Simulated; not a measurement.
# Sc_Mg (0) in a 54-atom cell of MgO (Fm-3m)

How does the lattice of MgO (Fm-3m) respond to Sc_Mg at charge 0, and which states lie at the filling edge? The model is a cell of 54 host atoms with 1 Mg taken out and 1 Sc put in.

Method: plane-wave PAW DFT, r2SCAN; relaxation and single points of a defect supercell.

### 1. Starting point

The cell holds 54 atoms: 26 Mg, 27 O and 1 Sc. Cell: a = 8.925 Å, b = 8.925 Å, c = 8.925 Å, α = 60.0°, β = 60.0°, γ = 60.0°. It derives from MgO (space group Fm-3m). Nearest the centre at fractional (0.667, 0.667, 0.333): Sc51 at 0.00 Å, O28 at 2.10 Å, O44 at 2.10 Å, O32 at 2.10 Å, O34 at 2.10 Å, O46 at 2.10 Å, O50 at 2.10 Å, Mg9 at 2.98 Å.

The host's dielectric constants go in as inputs: 3.24 for the electrons alone, 10.37 with the ions, from a response run on this crystal (DFPT, PBEsol) at that run's own cell.

The cell's shortest repeat is 8.9 Å.

The total moment is held at 1 μB.

### 2. Relaxing the atoms, r2SCAN

Random displacements of about 0.05 Å break the site symmetry at the start, so that the relaxation can reach a distorted minimum if there is one. Forces are taken at one point at (¼, ¼, ¼). The electron count is odd, so at least one spin is unpaired; this run locks the moment at 1 μB.

q0_M1.relax/input.yaml

```yaml
crystal:
  lattice:
    - [0.0, 6.31124291, 6.31124291]
    - [6.31124291, 0.0, 6.31124291]
    - [6.31124291, 6.31124291, 0.0]
  atoms:
    - { symbol: Mg, position: [0.0, 0.0, 0.0] }
    - { symbol: O, position: [0.16666667, 0.16666667, 0.16666667] }
    - { symbol: Mg, position: [0.0, 0.0, 0.33333333] }
    - { symbol: O, position: [0.16666667, 0.16666667, 0.5] }
    - { symbol: Mg, position: [0.0, 0.0, 0.66666667] }
    - { symbol: O, position: [0.16666667, 0.16666667, 0.83333333] }
    - { symbol: Mg, position: [0.0, 0.33333333, 0.0] }
    - { symbol: O, position: [0.16666667, 0.5, 0.16666667] }
    - { symbol: Mg, position: [0.0, 0.33333333, 0.33333333] }
    - { symbol: O, position: [0.16666667, 0.5, 0.5] }
    - { symbol: Mg, position: [0.0, 0.33333333, 0.66666667] }
    - { symbol: O, position: [0.16666667, 0.5, 0.83333333] }
    - { symbol: Mg, position: [0.0, 0.66666667, 0.0] }
    - { symbol: O, position: [0.16666667, 0.83333333, 0.16666667] }
    - { symbol: Mg, position: [0.0, 0.66666667, 0.33333333] }
    - { symbol: O, position: [0.16666667, 0.83333333, 0.5] }
    - { symbol: Mg, position: [0.0, 0.66666667, 0.66666667] }
    - { symbol: O, position: [0.16666667, 0.83333333, 0.83333333] }
    - { symbol: Mg, position: [0.33333333, 0.0, 0.0] }
    - { symbol: O, position: [0.5, 0.16666667, 0.16666667] }
    - { symbol: Mg, position: [0.33333333, 0.0, 0.33333333] }
    - { symbol: O, position: [0.5, 0.16666667, 0.5] }
    - { symbol: Mg, position: [0.33333333, 0.0, 0.66666667] }
    - { symbol: O, position: [0.5, 0.16666667, 0.83333333] }
    - { symbol: Mg, position: [0.33333333, 0.33333333, 0.0] }
    - { symbol: O, position: [0.5, 0.5, 0.16666667] }
    - { symbol: Mg, position: [0.33333333, 0.33333333, 0.33333333] }
    - { symbol: O, position: [0.5, 0.5, 0.5] }
    - { symbol: Mg, position: [0.33333333, 0.33333333, 0.66666667] }
    - { symbol: O, position: [0.5, 0.5, 0.83333333] }
    - { symbol: Mg, position: [0.33333333, 0.66666667, 0.0] }
    - { symbol: O, position: [0.5, 0.83333333, 0.16666667] }
    - { symbol: Mg, position: [0.33333333, 0.66666667, 0.33333333] }
    - { symbol: O, position: [0.5, 0.83333333, 0.5] }
    - { symbol: Mg, position: [0.33333333, 0.66666667, 0.66666667] }
    - { symbol: O, position: [0.5, 0.83333333, 0.83333333] }
    - { symbol: Mg, position: [0.66666667, 0.0, 0.0] }
    - { symbol: O, position: [0.83333333, 0.16666667, 0.16666667] }
    - { symbol: Mg, position: [0.66666667, 0.0, 0.33333333] }
    - { symbol: O, position: [0.83333333, 0.16666667, 0.5] }
    - { symbol: Mg, position: [0.66666667, 0.0, 0.66666667] }
    - { symbol: O, position: [0.83333333, 0.16666667, 0.83333333] }
    - { symbol: Mg, position: [0.66666667, 0.33333333, 0.0] }
    - { symbol: O, position: [0.83333333, 0.5, 0.16666667] }
    - { symbol: Mg, position: [0.66666667, 0.33333333, 0.33333333] }
    - { symbol: O, position: [0.83333333, 0.5, 0.5] }
    - { symbol: Mg, position: [0.66666667, 0.33333333, 0.66666667] }
    - { symbol: O, position: [0.83333333, 0.5, 0.83333333] }
    - { symbol: Mg, position: [0.66666667, 0.66666667, 0.0] }
    - { symbol: O, position: [0.83333333, 0.83333333, 0.16666667] }
    - { symbol: Sc, position: [0.66666667, 0.66666667, 0.33333333], spin: 1.0 }
    - { symbol: O, position: [0.83333333, 0.83333333, 0.5] }
    - { symbol: Mg, position: [0.66666667, 0.66666667, 0.66666667] }
    - { symbol: O, position: [0.83333333, 0.83333333, 0.83333333] }
  host:
    repeats: [3, 3, 3]
    atoms:
      - { symbol: Mg, position: [0.0, 0.0, 0.0] }
      - { symbol: O, position: [0.5, 0.5, 0.5] }
basis:
  ecutwfc: 500
  xc_grid: 2
hamiltonian:
  xc: r2scan
  pseudopotentials: { kind: paw, paw: { folder: soft_1 } }
kpoints:
  mp_grid: { grid: [1, 1, 1], shift: [0.25, 0.25, 0.25] }
magnetization:
  spin_polarized: true
  initial_magnetization: 1
  spin_locking: { lock_magnetization: hard }
scf:
  occupations: { method: fixed }
  max_iter: 60
output:
  forces: true
  charged_corrections:
    epsilon: 3.24
    static_epsilon: 10.37
    defect_position: [0.666667, 0.666667, 0.333333]
relax:
  f_tol: 0.02
  max_steps: 80
  random_displacement: { amplitude: 0.05, seed: 3510 }
checkpoint:
  write: "../q0_M1.relax.run"
  compress: false
  write_wavefunctions: true
  write_every: 100000
```

Started as:

```console
dft run input.yaml --threads 4 --pin off --max-ram 7536MiB --backend cpu --events-out ev --progress --plain --runs-dir out
```

Numbers of over 12 decimals in the logs are rounded to 6 here.

The program printed:

```text
[... repeated set-up lines and file paths are left out, and long positions are rounded to six places ...]
Warning: This run holds its total moment fixed (magnetization.spin_locking.lock_magnetization: hard) and mixes its density by anderson or broyden (scf.mixing.algorithm, typed or taken by auto). [...]
Engine: dft, aarch64-unknown-linux-gnu
Pseudopotentials: kind: paw
Pseudopotential: Mg, paw, valence charge 10, recommended cutoff 500 eV (meta_gga), soft_1/Mg.paw
Pseudopotential: O, paw, valence charge 6, recommended cutoff 500 eV (meta_gga), soft_1/O.paw
Pseudopotential: Sc, paw, valence charge 11, recommended cutoff 500 eV (meta_gga), soft_1/Sc.paw
Functional definition: r2SCAN
  parameter k0 = 0.174
  parameter k1 = 0.065
  parameter a1 = 4.9479
  exchange = r2scan_x(k0 = k0, k1 = k1, a1 = a1)
  correlation = r2scan_c
Crystal: 54 atoms, lattice volume = 502.776 Å³
Basis set: ecut = 500 eV, 12675 PW (Γ), exchange–correlation on 144×144×144 points (8 copies of the dense FFT grid, shifted against one another)
Bands: 271, of which v1, the nominal top of the filled ones, is band 217 counted from 1 (216 counted from 0)
Symmetry: 1 space group operations
k-points: 1
Non-local potential: Mg, projectors of the file, l = 0: 3, l = 1: 2, l = 2: 1
Non-local potential: O, projectors of the file, l = 0: 2, l = 1: 2, l = 2: 1
Non-local potential: Sc, projectors of the file, l = 0: 3, l = 1: 2, l = 2: 3, l = 3: 1
PAW form: soft (Blöchl's): semilocal exchange-correlation on the pseudo side does not see the compensation charge
PAW frozen core: Mg, regenerated for the run's functional (the file was generated under x = pbe(κ = 0.804, μ = 0.219515), c = pbe(β = 0.066725))
PAW frozen core: O, regenerated for the run's functional (the file was generated under x = pbe(κ = 0.804, μ = 0.219515), c = pbe(β = 0.066725))
PAW frozen core: Sc, regenerated for the run's functional (the file was generated under x = pbe(κ = 0.804, μ = 0.219515), c = pbe(β = 0.066725))
PAW one-centre angular grid: Mg, 302 points (default); XC on 224 Gauss nodes
PAW one-centre angular grid: O, 302 points (default); XC on 160 Gauss nodes
PAW one-centre angular grid: Sc, 590 points (default); XC on 224 Gauss nodes
Initial density: superposition of atomic densities (chi_scale 0.1, normalization cell, long waves kept (reshape's long-wave potential 0.04 eV rms))
Starting moments: Σ|m| = 1 μB on 1 of 54 sites
Initial wavefunctions: pseudopotential atomic-orbital guess
Functional: x = r2scan, c = r2scan; τ floored in thin density (d = 2e-4 eV/Å³)
SCF iter   1: F=—  HF=-67654.931882 eV  |F-HF|=—  |Δ(HF+E_count)|=         —  Δρ=4.16e-2 (↑4.16e-2 ↓4.13e-2)  dr2=2.23e1  dr2_τ=5.17e-1  dr2_m=2.12e-1  M=1.000 μB ∫|m|=1.087 μB  β_m=1.20  ethr=3.10e-3  ⟨swp⟩=5.0  Hψ=1542  notcnv=0  defer=102
preconditioner: auto → Resta (q_TF=auto, 2.661 Å⁻¹)  ε∞=3.2  [insulator: Δε(μ)=0.033 eV  Ē_g=16.565 eV  n_scr=168 (ndim 8)  ℏωp=24.4 eV  f_vac=0.000  ε∞_Penn≈3.2]
spin=Collinear: Resta preconditioning applied to the charge; magnetization (m = ρ↑ − ρ↓) channel mixes plain (no charge-response kernel on spin).
SCF iter   2: F=—  HF=-67660.018623 eV  |F-HF|=—  |Δ(HF+E_count)|=    5.09e0  Δρ=2.84e-2 (↑2.80e-2 ↓2.84e-2)  dr2=1.05e1  dr2_τ=8.71e-2  dr2_m=4.56e-3  M=1.000 μB ∫|m|=1.091 μB  β_m=1.20  ethr=3.10e-3  ⟨swp⟩=3.0  Hψ=973  notcnv=0  defer=104  κ⁻¹=1.0e0(r=1)
SCF iter   3: F=—  HF=-67664.183763 eV  |F-HF|=—  |Δ(HF+E_count)|=    4.17e0  Δρ=2.05e-2 (↑2.05e-2 ↓1.12e-2)  dr2=4.61e0  dr2_τ=5.97e-2  dr2_m=3.93e-1  M=1.000 μB ∫|m|=1.062 μB  β_m=1.20  ethr=2.42e-3  ⟨swp⟩=4.0  Hψ=1202  notcnv=0  defer=103  κ⁻¹=6.4e-2(r=2)
SCF iter   4: F=—  HF=-67664.288435 eV  |F-HF|=—  |Δ(HF+E_count)|=   1.05e-1  Δρ=1.44e-2 (↑1.44e-2 ↓1.10e-2)  dr2=3.23e0  dr2_τ=2.95e-2  dr2_m=6.38e-2  M=1.000 μB ∫|m|=1.034 μB  β_m=1.20  ethr=1.07e-3  ⟨swp⟩=3.0  Hψ=901  notcnv=0  defer=103  κ⁻¹=1.0e-2(r=3)
SCF iter   5: F=—  HF=-67665.246921 eV  |F-HF|=—  |Δ(HF+E_count)|=   9.58e-1  Δρ=1.87e-2 (↑1.87e-2 ↓5.92e-3)  dr2=3.70e0  dr2_τ=5.95e-2  dr2_m=3.45e-1  M=1.000 μB ∫|m|=1.109 μB  β_m=1.20  ethr=7.45e-4  ⟨swp⟩=4.0  Hψ=910  notcnv=0  defer=104  κ⁻¹=3.2e-3(r=4)
SCF iter   6: F=—  HF=-67665.248998 eV  |F-HF|=—  |Δ(HF+E_count)|=   2.08e-3  Δρ=9.64e-3 (↑9.64e-3 ↓2.95e-3)  dr2=1.01e0  dr2_τ=1.06e-2  dr2_m=9.32e-2  M=1.000 μB ∫|m|=1.028 μB  β_m=1.20  ethr=7.45e-4  ⟨swp⟩=4.0  Hψ=906  notcnv=0  defer=105  κ⁻¹=8.8e-4(r=5)
SCF iter   7: F=—  HF=-67665.466804 eV  |F-HF|=—  |Δ(HF+E_count)|=   2.18e-1  Δρ=1.48e-2 (↑1.48e-2 ↓1.41e-3)  dr2=2.31e0  dr2_τ=2.55e-2  dr2_m=2.48e-1  M=1.000 μB ∫|m|=1.076 μB  β_m=1.20  ethr=2.32e-4  ⟨swp⟩=4.0  Hψ=977  notcnv=0  defer=105  κ⁻¹=4.8e-4(r=6)
SCF iter   8: F=—  HF=-67665.287306 eV  |F-HF|=—  |Δ(HF+E_count)|=   1.79e-1  Δρ=9.76e-3 (↑9.76e-3 ↓7.14e-4)  dr2=1.06e0  dr2_τ=1.08e-2  dr2_m=1.06e-1  M=1.000 μB ∫|m|=1.059 μB  β_m=1.20  ethr=2.32e-4  ⟨swp⟩=3.5  Hψ=832  notcnv=0  defer=105  κ⁻¹=1.1e-4(r=7)
SCF iter   9: F=—  HF=-67665.283032 eV  |F-HF|=—  |Δ(HF+E_count)|=   4.27e-3  Δρ=9.47e-3 (↑9.47e-3 ↓7.11e-4)  dr2=9.94e-1  dr2_τ=1.01e-2  dr2_m=1.00e-1  M=1.000 μB ∫|m|=1.059 μB  β_m=1.20  ethr=2.32e-4  ⟨swp⟩=1.0  Hψ=510  notcnv=0  defer=105  κ⁻¹=1.0e-6(r=8)
SCF iter  10: F=—  HF=-67665.281041 eV  |F-HF|=—  |Δ(HF+E_count)|=   1.99e-3  Δρ=9.45e-3 (↑9.45e-3 ↓6.99e-4)  dr2=9.88e-1  dr2_τ=1.01e-2  dr2_m=1.00e-1  M=1.000 μB ∫|m|=1.058 μB  β_m=1.20  ethr=2.30e-4  ⟨swp⟩=1.0  Hψ=441  notcnv=0  defer=101  κ⁻¹=4.4e-7(r=8)
SCF iter  11: F=—  HF=-67665.294610 eV  |F-HF|=—  |Δ(HF+E_count)|=   1.36e-2  Δρ=9.84e-3 (↑9.84e-3 ↓7.05e-4)  dr2=1.09e0  dr2_τ=1.10e-2  dr2_m=1.07e-1  M=1.000 μB ∫|m|=1.064 μB  β_m=1.20  ethr=2.28e-4  ⟨swp⟩=1.5  Hψ=442  notcnv=0  defer=104  κ⁻¹=6.5e-7(r=8)
SCF iter  12: F=—  HF=-67665.276437 eV  |F-HF|=—  |Δ(HF+E_count)|=   1.82e-2  Δρ=1.01e-2 (↑1.01e-2 ↓6.34e-4)  dr2=1.02e0  dr2_τ=1.14e-2  dr2_m=1.22e-1  M=1.000 μB ∫|m|=1.039 μB  β_m=1.20  ethr=2.28e-4  ⟨swp⟩=3.0  Hψ=752  notcnv=0  defer=105  κ⁻¹=4.9e-7(r=8)
SCF iter  13: F=—  HF=-67665.242450 eV  |F-HF|=—  |Δ(HF+E_count)|=   3.40e-2  Δρ=2.20e-3 (↑2.20e-3 ↓2.84e-4)  dr2=3.25e-2  dr2_τ=4.54e-4  dr2_m=5.40e-3  M=1.000 μB ∫|m|=1.038 μB  β_m=1.20  ethr=2.28e-4  ⟨swp⟩=2.0  Hψ=585  notcnv=0  defer=104  κ⁻¹=6.5e-7(r=8)
SCF iter  14: F=—  HF=-67665.244004 eV  |F-HF|=—  |Δ(HF+E_count)|=   1.55e-3  Δρ=4.81e-3 (↑4.81e-3 ↓2.75e-4)  dr2=2.57e-1  dr2_τ=2.64e-3  dr2_m=2.79e-2  M=1.000 μB ∫|m|=1.051 μB  β_m=1.20  ethr=7.51e-6  ⟨swp⟩=3.0  Hψ=828  notcnv=0  defer=105  κ⁻¹=1.1e-6(r=8)
[...]
SCF iter   2: F=—  HF=-67666.457838 eV  |F-HF|=—  |Δ(HF+E_count)|=   1.05e-3  Δρ=2.18e-4 (↑2.17e-4 ↓2.18e-4)  dr2=5.66e-4  dr2_τ=1.31e-5  dr2_m=1.10e-6  M=1.000 μB ∫|m|=1.058 μB  β_m=1.20  ethr=2.20e-7  ⟨swp⟩=2.0  Hψ=967  notcnv=0  defer=103  κ⁻¹=1.0e0(r=1)
SCF iter   3: F=—  HF=-67666.457908 eV  |F-HF|=—  |Δ(HF+E_count)|=   7.05e-5  Δρ=1.29e-4 (↑1.29e-4 ↓1.25e-4)  dr2=1.83e-4  dr2_τ=4.78e-6  dr2_m=2.94e-6  M=1.000 μB ∫|m|=1.058 μB  β_m=1.20  ethr=1.31e-7  ⟨swp⟩=2.0  Hψ=782  notcnv=0  defer=101  κ⁻¹=3.6e-2(r=2)
SCF iter   4: F=—  HF=-67666.457950 eV  |F-HF|=—  |Δ(HF+E_count)|=   4.19e-5  Δρ=7.04e-5 (↑6.83e-5 ↓7.04e-5)  dr2=7.02e-5  dr2_τ=1.13e-6  dr2_m=2.16e-7  M=1.000 μB ∫|m|=1.058 μB  β_m=1.20  ethr=4.23e-8  ⟨swp⟩=2.0  Hψ=782  notcnv=0  defer=100  κ⁻¹=3.2e-3(r=3)
SCF iter   5: F=—  HF=-67666.458555 eV  |F-HF|=—  |Δ(HF+E_count)|=   6.05e-4  Δρ=4.80e-5 (↑4.80e-5 ↓2.29e-5)  dr2=2.17e-5  dr2_τ=4.33e-7  dr2_m=2.28e-6  M=1.000 μB ∫|m|=1.058 μB  β_m=1.20  ethr=1.62e-8  ⟨swp⟩=2.0  Hψ=823  notcnv=0  defer=100  κ⁻¹=8.1e-4(r=4)
SCF iter   6: F=—  HF=-67666.458556 eV  |F-HF|=—  |Δ(HF+E_count)|=   7.19e-7  Δρ=1.75e-5 (↑1.69e-5 ↓1.75e-5)  dr2=3.02e-6  dr2_τ=3.63e-8  dr2_m=8.36e-9  M=1.000 μB ∫|m|=1.058 μB  β_m=1.20  ethr=5.01e-9  ⟨swp⟩=2.0  Hψ=812  notcnv=0  defer=100  κ⁻¹=1.1e-4(r=5)
SCF iter   7: F=—  HF=-67666.458557 eV  |F-HF|=—  |Δ(HF+E_count)|=   1.36e-6  Δρ=7.81e-6 (↑7.76e-6 ↓7.81e-6)  dr2=5.84e-7  dr2_τ=1.09e-8  dr2_m=9.18e-9  M=1.000 μB ∫|m|=1.058 μB  β_m=1.20  ethr=6.97e-10  ⟨swp⟩=2.0  Hψ=823  notcnv=0  defer=100  κ⁻¹=4.5e-5(r=6)
SCF iter   8: F=—  HF=-67666.458557 eV  |F-HF|=—  |Δ(HF+E_count)|=   2.68e-7  Δρ=3.22e-6 (↑3.22e-6 ↓2.88e-6)  dr2=1.02e-7  dr2_τ=2.21e-9  dr2_m=2.34e-9  M=1.000 μB ∫|m|=1.058 μB  β_m=1.20  ethr=1.35e-10  ⟨swp⟩=2.0  Hψ=815  notcnv=0  defer=100  κ⁻¹=1.1e-5(r=7)
SCF iter   9: F=—  HF=-67666.458557 eV  |F-HF|=—  |Δ(HF+E_count)|=   4.53e-8  Δρ=1.62e-6 (↑1.62e-6 ↓1.56e-6)  dr2=2.45e-8  dr2_τ=4.63e-10  dr2_m=9.25e-10  M=1.000 μB ∫|m|=1.058 μB  β_m=1.20  ethr=2.31e-11  ⟨swp⟩=3.0  Hψ=1416  notcnv=0  κ⁻¹=1.7e-6(r=8)
SCF iter  10: F=-67666.458557 eV  HF=-67666.458557 eV  |F-HF|=5.46e-9  |Δ(HF+E_count)|=   1.61e-8  Δρ=9.18e-7 (↑9.18e-7 ↓8.77e-7)  dr2=7.40e-9  dr2_τ=1.14e-10  dr2_m=2.51e-10  M=1.000 μB ∫|m|=1.058 μB  ethr=5.66e-12  ⟨swp⟩=3.0  Hψ=1256  notcnv=0
SCF 23 converged in 10 iterations: F = -67666.458557 eV  dr2 = 7.40e-9
relax step  23: F+E_penalty+E_count = -67666.45855723 eV  Δ(F+E_penalty+E_count) = -1.064e-3 eV  max|allowed force component| = 1.165e-2 eV/Å  Δτ_max = 0.0063 Å  (10 SCF iters, accepted)
NSCF: frozen V_eff on 1 k-points
the band table was solved once a step of the walk had ended and its energy, with any forces and stress, was formed, with the checks that follow a solve (2269 applications of the Hamiltonian). They found nothing against the state; [...]
iter 1 solved again at ethr=1.72e-12 eV; its pass at ethr=3.10e-3 eV (dr2=7.44e-9 eV) is discarded
SCF iter   1: F=—  HF=-67666.458557 eV  |F-HF|=—  |Δ(HF+E_count)|=         —  Δρ=9.18e-7 (↑9.18e-7 ↓8.79e-7)  dr2=7.41e-9  dr2_τ=1.14e-10  dr2_m=2.50e-10  M=1.000 μB ∫|m|=1.058 μB  β_m=1.20  ethr=1.72e-12  ⟨swp⟩=2.0  Hψ=1617  notcnv=0
SCF iter   2: F=-67666.458557 eV  HF=-67666.458557 eV  |F-HF|=3.01e-9  |Δ(HF+E_count)|=   3.75e-9  Δρ=7.55e-7 (↑7.55e-7 ↓6.46e-7)  dr2=5.13e-9  dr2_τ=6.03e-11  dr2_m=1.42e-10  M=1.000 μB ∫|m|=1.058 μB  ethr=1.71e-12  ⟨swp⟩=3.0  Hψ=988  notcnv=0
SCF 24 converged in 2 iterations: F = -67666.458557 eV  dr2 = 5.13e-9
NSCF: frozen V_eff on 1 k-points
the band table was solved once a step of the walk had ended and its energy, with any forces and stress, was formed, with the checks that follow a solve (1582 applications of the Hamiltonian). They found nothing against the state; [...]
SCF converged after 2 iterations
Stability not checked: this state was not tested for a lower state beside it, because the mixer in use, unlike msr1, does not test its closes by its own steps (another_mixer; see scf.mixing.algorithm and scf.lower_state_search)
Magnetization: 1.0000 μB (217.0000 up, 216.0000 down)
Absolute magnetization: 1.0571 μB (∫|ρ↑−ρ↓|, with the PAW one-centre terms)
Spin contamination: 0.0018 ħ² per cell (⟨S²⟩ above its minimum at these occupations)
Per-site moments (μB) at R_I (Å): [(0.00055904, 0.844706), (0.00181912, 0.858592), (0.000601118, 0.866143), [... 51 left out ...]
Free energy (F): -67666.458557 eV
Harris-Foulkes:  -67666.458557 eV  (|F-HF|=3.01e-9)
Internal energy: -67666.458557 eV  (E = F + TS)
E sigma→0 (E₀):  -67666.458557 eV
Fermi energy:    13.715881 (↑ 13.715881, ↓ 7.857275) eV
--- Per-component energies (eV) ---
  E_band       = -8188.356526
  E_kinetic    = 6753.284568
  E_local      = -44842.119497  (includes V_loc(G=0)·N_el)
  E_nonlocal   = 6609.991286
  E_hartree    = 14935.061958
  E_xc         = -2724.711580
  E_vxc        = -3921.242909  (∫ρ·V_xc dr)
  E_paw        = -13365.793160  (= ΣΔE_a)
  E_vpaw       = -2908.574010  (= ΣTr[D̂ρ^β])
  E_aug_tail   = 0.007682  (compensation charges beyond the density's cutoff)
  E_vtau       = 250.172533  (kinetic-family band-sum trace: ∫τ·v_τ [+ j·A + Jᵃ·Aᵃ] dr)
  E_ewald      = -35030.397503
  E_core_change = -1.782311  (= ΣΔE_core)
  E_smearing   = -0.000000  (= −TS)
  E_closure    = 0.000000  (closes the sum)
  Σ components = -67666.458557   (vs F -67666.458557, Δ=0.00e0)
--- Forces (eV/Å), atoms counted from 1 ---
  atom   1  Mg    -0.00584978     0.00296060    -0.00026863
  atom   2  O      0.00258082    -0.00300328     0.00328140
  [... 25 atoms left out ...]
  atom  28  O      0.00368467    -0.00461243     0.00765626
  [... 3 atoms left out ...]
  atom  32  O     -0.00127024     0.01176515    -0.00175894
  [... 1 atom left out ...]
  atom  34  O     -0.00697018     0.00340008    -0.00324196
  atom  35  Mg     0.00298702     0.00359971    -0.00090162
  [... 8 atoms left out ...]
  atom  44  O      0.00894381    -0.00325815     0.00289685
  [... 1 atom left out ...]
  atom  46  O      0.00058818    -0.00905766     0.00252280
  atom  47  Mg     0.00349295    -0.00438743     0.00253173
  [... 2 atoms left out ...]
  atom  50  O     -0.00429276     0.00387917    -0.00565501
  atom  51  Sc     0.00186792     0.00357431     0.00247998
  [... 1 atom left out ...]
  atom  53  Mg     0.00019859    -0.00398034    -0.00411522
  [... 1 atom left out ...]
  max |Σ_I F_I| component: 1.07e-2 eV/Å
--- Band table (eV) ---
  k-point 0 ↑: bands = ["-67.1036", "-67.1021", "-67.1017", "-67.1012", [... 263 left out ...] "21.3910", "21.4260", "21.4269", "21.6083"]
  k-point 0 ↓: bands = ["-67.1031", "-67.1015", "-67.1011", "-67.1006", [... 263 left out ...] "21.4444", "21.4454", "21.4712", "21.6354"]
--- Relaxed structure (23 steps of the walk, 19 accepted, 0 SCFs on fresh bases) ---
  F+E_penalty+E_count = -67666.45855723 eV   max|allowed force component| = 1.165e-2 eV/Å
  atoms:
    - { symbol: Mg, position: [0.000879, 0.001082, -0.001059] }
    - { symbol: O, position: [0.166839, 0.166917, 0.166731] }
    [... 25 atoms left out ...]
    - { symbol: O, position: [0.495048, 0.495044, 0.509750] }
    [... 3 atoms left out ...]
    - { symbol: O, position: [0.494926, 0.843306, 0.161558] }
    [... 1 atom left out ...]
    - { symbol: O, position: [0.490574, 0.838906, 0.505292] }
    - { symbol: Mg, position: [0.329982, 0.666990, 0.670311] }
    [... 8 atoms left out ...]
    - { symbol: O, position: [0.843171, 0.495033, 0.161632] }
    [... 1 atom left out ...]
    - { symbol: O, position: [0.838772, 0.490663, 0.505380] }
    - { symbol: Mg, position: [0.666912, 0.330029, 0.670401] }
    [... 2 atoms left out ...]
    - { symbol: O, position: [0.838660, 0.838884, 0.157230] }
    - { symbol: Sc, position: [0.666845, 0.666967, 0.333465] }
    [... 1 atom left out ...]
    - { symbol: Mg, position: [0.667091, 0.667110, 0.667394] }
    [... 1 atom left out ...]
```

It took 14 min on 4 threads of Arm Neoverse V1, shared host; peak memory 2.5 GiB.

(Part 1 of 2 ends here.)

[Logs are printed without paths, hosts, clocks, repeated set-up lines and the standing remarks that a program may print on its own settings, such as how far it seeks lower states.]

[Hosts, paths, dates, database ids (printed as entryN), source tags and the programs' standing remarks are cut or masked in the printed files.]

[A defect's name tells the site on which it was built; relaxed atoms can leave that site.]

[For some hosts the program warned that the k-mesh of the response run may be too coarse for force constants and the static dielectric constant; such warnings are not shown here.]
